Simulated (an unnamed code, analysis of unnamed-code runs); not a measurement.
# V_O (F centre) (0) in a 48-atom cell of Li2O (Fm-3m), part 2 of 2

Wanted: the geometry of V_O (F centre) at charge 0 in Li2O (Fm-3m), and the states that it brings. We take a cell of 48 host atoms with 1 O taken out.

unnamed code; plane-wave PAW DFT, LDA; relaxation and single points of a defect supercell.

So far: Set-up; Relaxation, LDA.

## 3. Single point

Level of this step: plane-wave PAW DFT, LDA; single point of a neutral defect supercell on the structure relaxed with LDA (unnamed code).

This run also reports how far each state near the gap is spread.

q0.point/input.yaml reads:

```yaml
crystal:
  checkpoint: "../q0.relax_smeared.run"
  host: checkpoint
basis:
  ecutwfc: 420
  xc_grid: 2
hamiltonian:
  xc: lda
kpoints:
  mp_grid: { grid: [1, 1, 1] }
scf:
  occupations: { method: fermi_dirac, width: 0.01 }
  max_iter: 80
output:
  forces: true
  eigenvalues: true
  charged_corrections:
    epsilon: 2.93
    static_epsilon: 6.74
    defect_position: [0.5, 0.25, 0.25]
  eigenstates: { localisation: true }
  populations: true
  band_densities: [{ bands: [v1, v1] }, { bands: [c1, c1] }]
  write_density: true
  write_potential: true
  volumetric_format: npy
  elf: true
checkpoint:
  write: "../q0.point.run"
  compress: false
  write_wavefunctions: false
  write_every: 100000
```

The run is started by

```console
> dft run input.yaml --threads 4 --pin off --max-ram 7536MiB --backend cpu --events-out ev --progress --plain --runs-dir out
```

Numbers of over 12 decimals in the logs are rounded to 6 here.

Log:

```text
[...]
crystal.checkpoint: the structure is that of <dir>, a `relax` run, at its step 4: its result, under lda at a charge of 0 e; 47 atoms read, 0 with a starting moment; no density is read with it (checkpoint.read); crystal.structure_sha256 for this input is
[...]
Crystal: 47 atoms, lattice volume = 363.022 Å³
Basis set: ecut = 420 eV, 7011 PW (Γ), exchange–correlation on 108×108×108 points (8 copies of the dense FFT grid, shifted against one another)
Bands: 140, of which v1, the nominal top of the filled ones, is band 93 counted from 1 (92 counted from 0)
Symmetry: 1 space group operations
[...]
k-points: 1
[...]
SCF iter   1: F=—  HF=-14831.381003 eV  |F-HF|=—  |Δ(HF+E_count)|=         —  Δρ=1.64e-2  dr2=8.64e-1  ethr=1.77e-3  ⟨swp⟩=5.0  Hψ=532  notcnv=0  defer=30
[...]
SCF iter   7: F=-14830.978470 eV  HF=-14830.978470 eV  |F-HF|=5.91e-9  |Δ(HF+E_count)|=   1.03e-7  Δρ=2.07e-6  dr2=1.38e-8  ethr=5.38e-11  ⟨swp⟩=30.0  Hψ=1415  notcnv=0
SCF 1 converged in 7 iterations: F = -14830.978470 eV  dr2 = 1.38e-8
[...]
SCF converged after 7 iterations
Free energy (F): -14830.978470 eV
[...]
Internal energy: -14830.978470 eV  (E = F + TS)
E sigma→0 (E₀):  -14830.978470 eV
Fermi energy:    6.740296 eV
[...]
--- Forces (eV/Å), atoms counted from 1 ---
  atom   1  Li     0.00420053    -0.00060160    -0.00159678
  atom   2  Li     0.00511901     0.00278245    -0.00543721
  [... 2 atoms left out ...]
  atom   5  Li    -0.00226225    -0.00573083    -0.00425742
  [... 4 atoms left out ...]
  atom  10  Li     0.00581298     0.00758009    -0.00241689
  atom  11  Li     0.00622904    -0.00656320     0.00679867
  [... 2 atoms left out ...]
  atom  14  Li    -0.00670316     0.00246256     0.00615318
  [... 7 atoms left out ...]
  atom  22  Li     0.00398858     0.00092726     0.00122082
  [... 2 atoms left out ...]
  atom  25  Li    -0.00031465    -0.00073311     0.00045371
  atom  26  Li     0.00040705    -0.00394934     0.00323574
  [... 4 atoms left out ...]
  atom  31  Li     0.00207482    -0.00013822     0.00042696
  [... 7 atoms left out ...]
  atom  39  O      0.00275561    -0.00604167     0.00243798
  [... 7 atoms left out ...]
  atom  47  O      0.00853125     0.00133195     0.00592812
  max |Σ_I F_I| component: 3.51e-6 eV/Å
--- Band table (eV) ---
[...]
--- Löwdin populations: 47 sites ---
  site symbol       q [e]
     0     Li      2.2794
     1     Li      2.2794
  [... 2 atoms left out ...]
     4     Li      2.3563
  [... 4 atoms left out ...]
     9     Li      2.3569
    10     Li      2.3569
  [... 2 atoms left out ...]
    13     Li      2.3567
  [... 7 atoms left out ...]
    21     Li      2.3520
  [... 2 atoms left out ...]
    24     Li      2.3521
    25     Li      2.3526
  [... 4 atoms left out ...]
    30     Li      2.3518
  [... 7 atoms left out ...]
    38      O      7.2777
  [... 7 atoms left out ...]
    46      O      7.2776
  spilling = 0.017765 (of n_electrons = 186.000000)
--- Band densities, each state counted as filled ---
  window                                       electrons  max residual (eV)  cut levels
  bands: [v1, v1]                               2.000000            8.3e-10           0
  bands: [c1, c1]                               2.000000             1.6e-4           1
```

Elapsed: 0.8 s, on 4 threads of AMD EPYC 9R45, shared host; peak memory 0.51 GiB.

In the SCF lines HF is the Harris–Foulkes energy and dr2 the Hartree energy of the density residual, in eV; the loop may stop once dr2 is under the threshold and the program's other checks hold. Hψ counts applications of the Hamiltonian.

From eigenstates.tsv, first k-point; energies on the run's zero. The participation number counts the atoms that a state is spread over, of 47; bands count from 0.

| spin | band | energy (eV) | occupation | participation | largest share on | share |
| --- | --- | --- | --- | --- | --- | --- |
| both | 87 | 2.385 | 2.00 | 9.3 | O43 | 0.21 |
| both | 88 | 2.385 | 2.00 | 8.9 | O34 | 0.21 |
| both | 89 | 2.826 | 2.00 | 17.7 | O42 | 0.08 |
| both | 90 | 2.826 | 2.00 | 18.4 | O43 | 0.10 |
| both | 91 | 2.826 | 2.00 | 17.7 | O35 | 0.08 |
| both | 92 | 5.492 | 2.00 | 12.7 | Li10 | 0.10 |
| both | 93 | 7.996 | 0.00 | 43.0 | Li12 | 0.03 |
| both | 94 | 7.996 | 0.00 | 43.0 | Li2 | 0.03 |
| both | 95 | 8.116 | 0.00 | 42.2 | Li31 | 0.03 |
| both | 96 | 9.515 | 0.00 | 16.9 | Li31 | 0.12 |
| both | 97 | 9.517 | 0.00 | 17.5 | Li11 | 0.10 |

Under LDA at the zone centre alone, the highest filled state is spread over 13 of 47 atoms, and the lowest empty one, 2.50 eV above it, is spread over 43 of 47 atoms.

Valence electrons by atom (Löwdin), nearest atoms first, with the excess over far atoms of the same element, which can also hold differences between inequivalent host sites (the log counts sites from 0):

| atom | distance from the centre (Å) | electrons | excess |
| --- | --- | --- | --- |
| Li11 | 2.04 | 2.357 | 0.077 |
| Li10 | 2.04 | 2.357 | 0.077 |
| Li14 | 2.04 | 2.357 | 0.077 |
| Li5 | 2.04 | 2.356 | 0.077 |
| Li26 | 2.04 | 2.353 | 0.073 |
| Li22 | 2.04 | 2.352 | 0.072 |
| Li31 | 2.04 | 2.352 | 0.072 |
| Li25 | 2.05 | 2.352 | 0.073 |

Smooth density of the highest filled band in the ac plane at fractional y = 0.250, through the centre, with atoms of Li and O within 0.45 Å of it.

Ten steps, logarithmic in the rise over the least value, from '0' (0.00 Å⁻³) to '9' (0.11 Å⁻³), each cell a mean:
```
0012334442574234453210
0001222202554221233211
0000110002443210122210
2100000012333210011100
4300001122332210000003
5300001112232211100014
3001100012333211000013
0012210012333200010000
0122320023444101221000
0123442323564133332100
0012456411554555442100
1000256213567776542101
1001342257888887642001
1112212578999987640012
2223323689999998622322
2334555799999998555433
3334656899999987565433
2333337899999986243322
2221157899999874122222
1100357889988752232111
1101356778876423541000
1002345666553015642100
```
Columns run along a (7.8 Å), rows up along c (7.8 Å). Atoms in or near the plane, at fractional coordinates: Li at (0.00, 0.00), Li at (0.25, 0.75), Li at (0.50, 0.51), Li at (0.76, 0.25), Li at (0.00, 0.50), Li at (0.24, 0.25), Li at (0.50, 0.99), Li at (0.75, 0.75), O at (0.00, 0.75), O at (0.25, 0.50), O at (0.75, 0.00).

Smooth density of the lowest empty band in the ac plane at fractional y = 0.250, through the centre, with atoms of Li and O within 0.45 Å of it.

Values in units of 1e-2 Å⁻³, 12 rows by 16 columns, each cell a mean:
```
0.1 0.7 1.5 1.9 1.9 1.4 0.8 0.3 0.1 0.1 0.1 0.8 0.8 0.1 0.3 0.3
0.1 0.4 0.9 1.1 1.1 0.7 0.3 0.0 0.0 0.0 0.0 0.0 0.2 0.3 0.3 0.1
0.0 0.1 0.2 0.2 0.3 0.1 0.0 0.0 0.0 0.0 0.0 0.1 0.2 0.1 0.1 0.0
0.0 0.1 0.2 0.3 0.1 0.0 0.0 0.0 0.0 0.0 0.1 0.4 0.5 0.4 0.2 0.1
0.1 0.3 0.3 0.2 0.1 0.1 0.0 0.0 0.0 0.3 0.7 1.3 1.5 1.3 0.8 0.2
0.2 0.3 0.1 0.8 1.5 0.3 0.1 0.1 0.2 0.6 1.3 1.8 2.0 1.8 1.1 0.4
0.0 0.0 0.1 0.8 0.6 0.1 0.2 0.2 0.1 0.5 1.1 1.6 1.8 1.5 0.9 0.3
0.0 0.0 0.0 0.0 0.1 0.3 0.2 0.1 0.0 0.2 0.6 0.9 1.0 0.7 0.3 0.0
0.0 0.0 0.0 0.1 0.2 0.1 0.0 0.0 0.0 0.0 0.1 0.1 0.3 0.1 0.0 0.0
0.0 0.0 0.1 0.4 0.4 0.2 0.1 0.0 0.0 0.1 0.2 0.2 0.2 0.0 0.0 0.0
0.0 0.2 0.7 1.2 1.2 0.9 0.5 0.1 0.0 0.2 0.3 0.1 0.1 0.1 0.0 0.0
0.2 0.7 1.4 1.9 1.9 1.5 0.9 0.3 0.1 0.3 0.1 0.6 1.5 0.4 0.0 0.1
```
Columns run along a (7.8 Å), rows up along c (7.8 Å). Atoms in or near the plane, at fractional coordinates: Li at (0.00, 0.00), Li at (0.25, 0.75), Li at (0.50, 0.51), Li at (0.76, 0.25), Li at (0.00, 0.50), Li at (0.24, 0.25), Li at (0.50, 0.99), Li at (0.75, 0.75), O at (0.00, 0.75), O at (0.25, 0.50), O at (0.75, 0.00).

Valence density in the ac plane at fractional y = 0.250, through the centre, with atoms of Li and O within 0.45 Å of it. It is the smooth field of the valence electrons, not physical close to the nuclei.

Ten even steps from '0' (0.0 e/Å³) to '9' (7.1 e/Å³), each cell a mean:
```
5100000000671014751005
0000000000110002210000
0000000000000000000000
2210000000000000000001
8510055000000000560015
9410295000000002950027
4100121000000001210024
1000000000000000000001
0000011100000000000000
3100145200252000000001
9301497200692000000005
5101475100330000000004
0000221000000000000000
0000000000000000000000
0000000000000000010000
0000164000000000461000
0000493000000001771000
0000120000000000210000
0000000000000000000000
0000000000000000111000
3100000000011001452000
9300000000483014883005
```
Columns run along a (7.8 Å), rows up along c (7.8 Å). Atoms in or near the plane, at fractional coordinates: Li at (0.00, 0.00), Li at (0.25, 0.75), Li at (0.50, 0.51), Li at (0.76, 0.25), Li at (0.00, 0.50), Li at (0.24, 0.25), Li at (0.50, 0.99), Li at (0.75, 0.75), O at (0.00, 0.75), O at (0.25, 0.50), O at (0.75, 0.00).

From the caveats of place-levels on the LDA run of this state at the zone centre alone, each cut to its opening words:

- charge 0: its only k-point is the zone centre, where a defect's energies can be off by tenths of an eV or more
- charge 0: its alignment with the host at atomic sites is doubtful: the cell is too small to show whether the defect's potential has decayed: take a larger one

## 4. What came out

```yaml
charge: 0
total_moment: none, the run has no spin polarisation
energy_gained_in_the_first_finished_relaxation_of_this_state_as_set_up: 0.74 eV, from the randomly displaced start
largest_displacement_from_the_ideal_sites: 0.10 Å
atoms_nearest_to_the_centre: Li 2.04, Li 2.04, Li 2.04, Li 2.04, Li 2.04, Li 2.04, Li 2.04, Li 2.05 Å
highest_filled_state_at_the_first_k_point: spread over 13 of 47 atoms
lowest_empty_state_at_the_first_k_point: 2.50 eV above it, spread over 43 of 47 atoms
```

At charge 0 the cell relaxes by 0.74 eV from its start (a figure that depends in part on that start) in its first finished relaxation; after the last one (LDA) atoms stand up to 0.10 Å from the ideal sites; at the first k-point the highest filled state is spread over 13 of 47 atoms and the lowest empty one lies 2.50 eV above it. place-levels (LDA) holds charge 0 at 0 μB, and puts (+1/0) at 2.23 eV above the valence top, with a gap of 4.96 eV. The energy fell by 0.737 eV from the randomly displaced start; against the sites as typed, Li31 ends farthest off, by 0.10 Å, once the mean shift is taken out. Limits: sampling at the zone centre alone can move energies of charged and open-shell states by tenths of an eV or more in cells of this size; the images are only 7.8 Å apart; LDA makes the gap too small and tends to spread out bound carriers.

[Logs are printed without paths, hosts, clocks, repeated set-up lines and the standing remarks that a program may print on its own settings, such as how far it seeks lower states.]

[Hosts, paths, dates, database ids (printed as entryN), source tags and the programs' standing remarks are cut or masked in the printed files.]

[A defect's name tells the site on which it was built; relaxed atoms can leave that site.]

[For some hosts the program warned that the k-mesh of the response run may be too coarse for force constants and the static dielectric constant; such warnings are not shown here.]
